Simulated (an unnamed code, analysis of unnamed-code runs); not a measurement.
# A hop of O in TaAlO4 (C2/m), charge 0, part 3 of 3

Aim: the barrier of one jump in TaAlO4 (C2/m) at charge 0: V_O hop (2.5 Å). The model is a cell of 48 host atoms with 1 O taken out; O is the atom that moves.

unnamed code; plane-wave PAW DFT, LDA; nudged elastic band between two relaxed defect structures.

So far, barrier forward (eV): step 4 (nudged elastic band, charge 0) 2.23.

**5. Single point at the start point, PBEsol**

Three single points with PBEsol show how much the barrier depends on that choice; lattice and path are kept. The start is shown; top and end are run alike.

This step: plane-wave PAW DFT, PBEsol; single point of a defect supercell on a structure of the LDA path.

File q0.start.pbesol/input.yaml:

```yaml
crystal:
  lattice:
    - [-1.95138911, 3.74990733, 6.0985647]
    - [10.10038375, 0.0, 6.1005977]
    - [12.05177286, 3.74990733, 0.00203299]
  atoms:
    - { symbol: Ta, position: [0.06250872, 0.16885251, 0.43606745] }
    - { symbol: Ta, position: [0.06329682, 0.16801305, 0.9359017] }
    - { symbol: Ta, position: [0.5621474, 0.67113447, 0.43704327] }
[... 6 atom lines left out ...]
    - { symbol: Al, position: [0.30957733, 0.51042847, 0.68963536] }
[... 2 atom lines left out ...]
    - { symbol: Al, position: [0.18537987, 0.99365979, 0.30467439] }
[... 2 atom lines left out ...]
    - { symbol: Al, position: [0.69444331, 0.48458082, 0.81373825] }
    - { symbol: O, position: [0.2795333, 0.92535424, 0.21817906] }
[... 2 atom lines left out ...]
    - { symbol: O, position: [0.78102622, 0.42382357, 0.71967114] }
[... 5 atom lines left out ...]
    - { symbol: O, position: [0.40321757, 0.46383003, 0.59597142] }
[... 5 atom lines left out ...]
    - { symbol: O, position: [0.5941282, 0.53914213, 0.9015659] }
[... 3 atom lines left out ...]
    - { symbol: O, position: [0.81028486, 0.66299919, 0.69470738] }
[... 2 atom lines left out ...]
    - { symbol: O, position: [0.69200522, 0.83610664, 0.30719175] }
[... 4 atom lines left out ...]
    - { symbol: O, position: [0.55959148, 0.30086434, 0.93616978] }
[... 1 atom line left out ...]
    - { symbol: O, position: [0.9379665, 0.20222103, 0.06118143] }
    - { symbol: O, position: [0.93860619, 0.20254015, 0.56056999] }
basis:
  ecutwfc: 420
  xc_grid: 2
hamiltonian:
  xc: pbesol
kpoints:
  mp_grid: { grid: [1, 1, 1] }
scf:
  occupations: { method: fixed }
  max_iter: 80
output:
  forces: true
  eigenvalues: true
checkpoint:
  write: "../q0.start.pbesol.run"
  compress: false
  write_wavefunctions: false
  write_every: 100000
```

Run with:

```bash
dft run input.yaml --threads 4 --pin off --max-ram 7536MiB --backend cpu --events-out ev --progress --plain --runs-dir out
```

Numbers of over 12 decimals in the logs are rounded to 6 here.

The program printed:

```text
[...]
Crystal: 47 atoms, lattice volume = 551.255 Å³
Basis set: ecut = 420 eV, 10815 PW (Γ), exchange–correlation on 100×160×180 points (8 copies of the dense FFT grid, shifted against one another)
Bands: 204, of which v1, the nominal top of the filled ones, is band 157 counted from 1 (156 counted from 0)
Symmetry: 1 space group operations
[...]
k-points: 1
[...]
SCF iter   1: F=—  HF=-100093.844637 eV  |F-HF|=—  |Δ(HF+E_count)|=         —  Δρ=1.84e-2  dr2=1.96e0  ethr=1.77e-3  ⟨swp⟩=5.0  Hψ=717  notcnv=0  defer=45
[...]
SCF iter  11: F=-100093.358969 eV  HF=-100093.358969 eV  |F-HF|=1.33e-8  |Δ(HF+E_count)|=   6.83e-8  Δρ=1.76e-6  dr2=1.71e-8  ethr=3.18e-11  ⟨swp⟩=13.0  Hψ=785  notcnv=0
SCF 1 converged in 11 iterations: F = -100093.358969 eV  dr2 = 1.71e-8
[...]
SCF converged after 11 iterations
Free energy (F): -100093.358969 eV
[...]
Internal energy: -100093.358969 eV  (E = F + TS)
E sigma→0 (E₀):  -100093.358969 eV
Fermi energy:    9.317660 eV
[...]
--- Forces (eV/Å), atoms counted from 1 ---
  atom   1  Ta     0.01068162     0.00739987    -0.00014044
  atom   2  Ta     0.02718034     0.00040620    -0.01204754
  atom   3  Ta     0.17249528     0.00057389    -0.05988298
  [... 6 atoms left out ...]
  atom  10  Al     0.04950118    -0.00149752     0.18708695
  [... 5 atoms left out ...]
  atom  16  Al    -0.02965826    -0.19406509    -0.04670645
  atom  17  O     -0.07322994    -0.00210460    -0.02340982
  [... 2 atoms left out ...]
  atom  20  O     -0.07316255     0.00080489    -0.02270710
  [... 5 atoms left out ...]
  atom  26  O      0.04303929    -0.00018577    -0.04602869
  [... 9 atoms left out ...]
  atom  36  O      0.07651295    -0.00121320    -0.06536249
  [... 2 atoms left out ...]
  atom  39  O     -0.08914375     0.00022839     0.06443627
  [... 4 atoms left out ...]
  atom  44  O     -0.13565893     0.01107377    -0.10554459
  [... 1 atom left out ...]
  atom  46  O      0.12817899     0.00039553     0.09929002
  [... 1 atom left out ...]
  max |Σ_I F_I| component: 1.31e-5 eV/Å
--- Band table (eV) ---
[...]
```

Run time: 3.2 s. Hardware: 4 threads of Arm Neoverse V2, shared host; peak memory 0.76 GiB; 12 s of CPU time.

Numbers from this step:

| Quantity | Value |
| --- | --- |
| free energy | -100093.3590 eV |

**6. Barrier from single points, PBEsol**

Analysis of the runs above: barrier from PBEsol single points on the LDA path.

It gives:

- barrier forward: 2.386 eV
- barrier backward: 2.417 eV
- end less start: -0.03098 eV

This gives 2.386 eV against the band's 2.228 eV.

**7. Single point at the top of the path, LDA**

A single point at the top of the band gives the levels near the gap and the populations there.

This step: plane-wave PAW DFT, LDA; single point of a defect supercell on a structure of the LDA path.

File q0.top.probe/input.yaml:

```yaml
crystal:
  lattice:
    - [-1.95138911, 3.74990733, 6.0985647]
    - [10.10038375, 0.0, 6.1005977]
    - [12.05177286, 3.74990733, 0.00203299]
  atoms:
    - { symbol: Ta, position: [0.05510707, 0.18145156, 0.42455939] }
    - { symbol: Ta, position: [0.06168514, 0.1554214, 0.94139054] }
    - { symbol: Ta, position: [0.56326173, 0.66169676, 0.45092275] }
[... 6 atom lines left out ...]
    - { symbol: Al, position: [0.31968331, 0.47468168, 0.71972247] }
[... 2 atom lines left out ...]
    - { symbol: Al, position: [0.19449793, 0.98592855, 0.30606656] }
[... 2 atom lines left out ...]
    - { symbol: Al, position: [0.75993505, 0.47022623, 0.85892929] }
    - { symbol: O, position: [0.29151561, 0.92352173, 0.20359432] }
[... 2 atom lines left out ...]
    - { symbol: O, position: [0.63590628, 0.52646573, 0.68960162] }
[... 5 atom lines left out ...]
    - { symbol: O, position: [0.40229213, 0.4582483, 0.60213302] }
[... 9 atom lines left out ...]
    - { symbol: O, position: [0.86621013, 0.64149921, 0.74243944] }
[... 2 atom lines left out ...]
    - { symbol: O, position: [0.72311806, 0.79287615, 0.34894307] }
[... 4 atom lines left out ...]
    - { symbol: O, position: [0.54585642, 0.24788301, 0.97941021] }
[... 1 atom line left out ...]
    - { symbol: O, position: [0.94716222, 0.18522073, 0.07228006] }
    - { symbol: O, position: [0.9290266, 0.213276, 0.54934538] }
basis:
  ecutwfc: 420
  xc_grid: 2
hamiltonian:
  xc: lda
kpoints:
  mp_grid: { grid: [1, 1, 1] }
scf:
  occupations: { method: fixed }
  max_iter: 80
output:
  forces: true
  eigenvalues: true
  eigenstates: { localisation: true }
  populations: true
  write_density: true
  write_potential: true
  volumetric_format: npy
  elf: true
checkpoint:
  write: "../q0.top.probe.run"
  compress: false
  write_wavefunctions: false
  write_every: 100000
```

The program printed:

```text
[...]
Crystal: 47 atoms, lattice volume = 551.255 Å³
Basis set: ecut = 420 eV, 10815 PW (Γ), exchange–correlation on 100×160×180 points (8 copies of the dense FFT grid, shifted against one another)
Bands: 204, of which v1, the nominal top of the filled ones, is band 157 counted from 1 (156 counted from 0)
Symmetry: 1 space group operations
[...]
k-points: 1
[...]
SCF iter   1: F=—  HF=-98837.190776 eV  |F-HF|=—  |Δ(HF+E_count)|=         —  Δρ=2.23e-2  dr2=3.90e0  ethr=1.77e-3  ⟨swp⟩=5.0  Hψ=720  notcnv=0  defer=44
[...]
SCF iter  11: F=-98836.210581 eV  HF=-98836.210581 eV  |F-HF|=1.90e-8  |Δ(HF+E_count)|=   8.28e-8  Δρ=3.33e-6  dr2=5.98e-8  ethr=3.18e-11  ⟨swp⟩=18.0  Hψ=1753  notcnv=0
SCF 1 converged in 11 iterations: F = -98836.210581 eV  dr2 = 5.98e-8
[...]
SCF converged after 11 iterations
Free energy (F): -98836.210581 eV
[...]
[... 9 atoms left out ...]
  atom  36  O     -0.00619039    -0.01686096    -0.00162111
  [... 2 atoms left out ...]
  atom  39  O      0.01313044     0.00283072     0.00143718
  [... 4 atoms left out ...]
  atom  44  O     -0.00060906     0.00369991     0.00251062
  [... 1 atom left out ...]
  atom  46  O      0.00681240    -0.00471047     0.01910796
  [... 1 atom left out ...]
  max |Σ_I F_I| component: 2.98e-5 eV/Å
--- Band table (eV) ---
[...]
--- Löwdin populations: 47 sites ---
  site symbol       q [e]
     0     Ta     11.3124
     1     Ta     11.5298
     2     Ta     11.5561
[...]
9     Al      1.8222
[...]
12     Al      1.9598
[...]
15     Al      1.7572
[...]
19      O      6.6683
  [... 5 atoms left out ...]
    25      O      6.6747
  [... 9 atoms left out ...]
    35      O      6.6401
  [... 2 atoms left out ...]
    38      O      6.6104
  [... 4 atoms left out ...]
    43      O      6.7510
  [... 1 atom left out ...]
    45      O      6.7851
  [... 1 atom left out ...]
  spilling = 0.005795 (of n_electrons = 314.000000)
[key lines of the parts left out:]
Fermi energy:    9.612081 eV
```

Run time: 4.9 s. Hardware: 4 threads; peak memory 0.7 GiB.

This step gave:

- free energy: -98836.2106 eV

States next to the filling edge at the first k-point, on the run's own zero (eigenstates.tsv). The participation number counts the atoms that a state is spread over, of 47; bands count from 0.

| spin | band | energy (eV) | occupation | participation | largest share on | share |
| --- | --- | --- | --- | --- | --- | --- |
| both | 151 | 6.187 | 2.00 | 21.1 | O44 | 0.08 |
| both | 152 | 6.253 | 2.00 | 12.7 | O31 | 0.15 |
| both | 153 | 6.412 | 2.00 | 9.6 | O40 | 0.17 |
| both | 154 | 6.515 | 2.00 | 9.4 | O34 | 0.18 |
| both | 155 | 6.707 | 2.00 | 4.4 | O44 | 0.40 |
| both | 156 | 9.612 | 2.00 | 8.9 | Ta2 | 0.21 |
| both | 157 | 10.603 | 0.00 | 10.1 | Ta8 | 0.18 |
| both | 158 | 11.038 | 0.00 | 15.2 | Ta8 | 0.14 |
| both | 159 | 11.057 | 0.00 | 14.8 | Ta2 | 0.17 |
| both | 160 | 11.082 | 0.00 | 16.4 | Ta2 | 0.12 |
| both | 161 | 11.188 | 0.00 | 14.8 | Ta7 | 0.18 |

Under LDA at the zone centre alone, the highest filled state is spread over 9 of 47 atoms, and the lowest empty one, 0.99 eV above it, is spread over 10 of 47 atoms.

Löwdin populations of the atoms near the centre, and their excess over far atoms of the same element, which can also hold differences between inequivalent host sites (the log counts sites from 0):

| atom | distance from the centre (Å) | electrons | excess |
| --- | --- | --- | --- |
| O20 | 0.34 | 6.668 | 0.008 |
| Ta3 | 1.51 | 11.556 | 0.247 |
| Al16 | 2.01 | 1.757 | -0.064 |
| O26 | 2.38 | 6.675 | 0.014 |
| Al10 | 2.52 | 1.822 | 0.001 |
| O39 | 2.61 | 6.610 | -0.050 |
| O44 | 2.73 | 6.751 | 0.090 |
| O36 | 2.89 | 6.640 | -0.020 |

ELF in the bc plane at fractional x = 0.610, through the centre, with atoms of Ta and Al and O within 0.45 Å of it. It is the smooth field of the valence electrons, not physical close to the nuclei.

Ten even steps from '0' (0.01) to '9' (0.84), each cell a mean:
```
000004899973159888467775100000000
000000258986216965865777511000000
210000002454211588796467633310001
565300000000011137999722335774002
588751000000135532478851136999511
169996200100159997413442015899961
215899631111017998972111001589997
511368752011102697698410000036898
521113443100110137889841000001366
210133211101110013479973000000012
000158863101354215765564200000000
000028999621379853787741110000000
000003799885249997466575100000000
000000269999625987855777411100000
221000013799972598796357533420002
455310000136786138999721235774102
367741000000133201488851025898510
037875200000000100013432003799841
002576420010001111110110000257762
101134421001101221132111100013442
013531121100000122212211222000011
014897421101110011211221124310000
001699974101465213542111012332000
000169999721389863687620000122100
```
Columns run along b (11.8 Å), rows up along c (12.6 Å). Atoms in or near the plane, at fractional coordinates: Ta at (0.66, 0.45), Ta at (0.68, 0.93), Al at (0.50, 0.30), O at (0.53, 0.69), O at (0.54, 0.40), O at (0.52, 0.92), O at (0.31, 0.43), O at (0.25, 0.98).

Valence density in the bc plane at fractional x = 0.610, through the centre, with atoms of Ta and Al and O within 0.45 Å of it. It is the smooth field of the valence electrons, not physical close to the nuclei.

Ten steps, logarithmic in the rise over the least value, from '0' (0.0 e/Å³) to '9' (6.6 e/Å³), each cell a mean:
```
000012578743247897678986310000000
000000135654224799867898632100000
110000012333222468986678764210011
332110000112222234676545666642112
345431100001234432344432346776311
235664211111135665322221123678642
223576532111124798742111001246764
322356653211112579975211000013455
322223454321112247997521000000123
112233333332222245677642100000001
001234554323333346777542100000000
000024677532345545788863210000000
000002478864346886578986311000000
000000136887434799867888642100000
110000012467643478985577764310011
232110000124443235776434556542111
234431100001233222355432234564311
134554211101112221123321112455431
113456532111112222222221100123432
222345553211112233333222110001222
123333444321112233333322211000011
013455433332222234443322222100000
001357764333344335665322111110000
000136887432356655788752111111000
```
Columns run along b (11.8 Å), rows up along c (12.6 Å). Atoms in or near the plane, at fractional coordinates: Ta at (0.66, 0.45), Ta at (0.68, 0.93), Al at (0.50, 0.30), O at (0.53, 0.69), O at (0.54, 0.40), O at (0.52, 0.92), O at (0.31, 0.43), O at (0.25, 0.98).

Electrostatic potential energy in the bc plane at fractional x = 0.610, through the centre, with atoms of Ta and Al and O within 0.45 Å of it. With pseudopotentials it is smooth inside the atoms' cores, unlike the true potential.

Values in eV, 13 rows by 16 columns, each cell a mean:
```
 13  14  13   3  -5  10   8 -20 -24 -20 -35 -20   7  13  14  13
 13  13  13  14  13  13  11   5 -17 -19  -8 -24  -9   9  13  14
 11   6  10  13  14  14  12   6   3   3   9   7   2 -10   2  13
 12   4  -6   7  11  13  12  -7 -20   1   7  11  12   9  -8   5
 11   9   7   3   5  10  10   6 -16 -24   7  11  13  14  14  12
 13  11   8   7   6   7  10   5 -14 -20   0  12  13  14  14  14
 14  13  12  -6 -12   7   8  -7  -7 -31 -31  -4  12  14  14  13
 13  13  14  12  -7 -10   5  -6 -29 -12 -23 -29  -1  12  14  13
 12  11  12  14  14  11   5  -7  -8 -10   7  -1  -3   6  13  13
 11   6   5  10  13  14  12   3  -6  -6   8  13  11   9  10  12
 11   9   3   0   6  12  12  10   6  -3   0  11  14  14  13  13
 13  10   5   4   0   7  10   6   1   4   8  10  13  14  14  14
 14  13  -2 -17   4   7   6   1  -9 -27 -11   8  13  14  14  14
```
Columns run along b (11.8 Å; values clipped at the 3rd and 97th percentile), rows up along c (12.6 Å). Atoms in or near the plane, at fractional coordinates: Ta at (0.66, 0.45), Ta at (0.68, 0.93), Al at (0.50, 0.30), O at (0.53, 0.69), O at (0.54, 0.40), O at (0.52, 0.92), O at (0.31, 0.43), O at (0.25, 0.98).

The distance between the highest filled and the lowest empty level goes from 1.61 eV at the start to 0.99 eV at the top.

**8. Results**

```yaml
barrier_forward: 2.23 eV
barrier_backward: 2.16 eV
end_less_start: 0.06 eV
hop_length: 2.41 Å
band_iterations_as_the_log_counts_them: 14
barrier_from_single_points_pbesol: 2.39 eV
```

In words: The top of the band lies 2.23 eV above the start and 2.16 eV above the end. With an assumed prefactor of 1e13 per second it gives one hop a second along this one path at about 860 K; whether such hops link up through the crystal wasn't checked. At the top O20 stands 1.70 Å from its nearest Al, 0.22 Å closer than at the start. Across functionals on this path (LDA 2.228 and PBEsol 2.386 eV) the forward values spread by 0.157 eV. The order of the top as a saddle was not checked for all atoms, so a bent path could be lower. What this leaves open: sampling at the zone centre alone can move energies of charged and open-shell states by tenths of an eV or more in cells of this size; periodic copies of the defect are only 7.4 Å apart; spin–orbit coupling, which can matter with heavy atoms, is left out.

[Logs are printed without paths, hosts, clocks, repeated set-up lines and the standing remarks that a program may print on its own settings, such as how far it seeks lower states.]

[Hosts, paths, dates, database ids (printed as entryN), source tags and the programs' standing remarks are cut or masked in the printed files.]
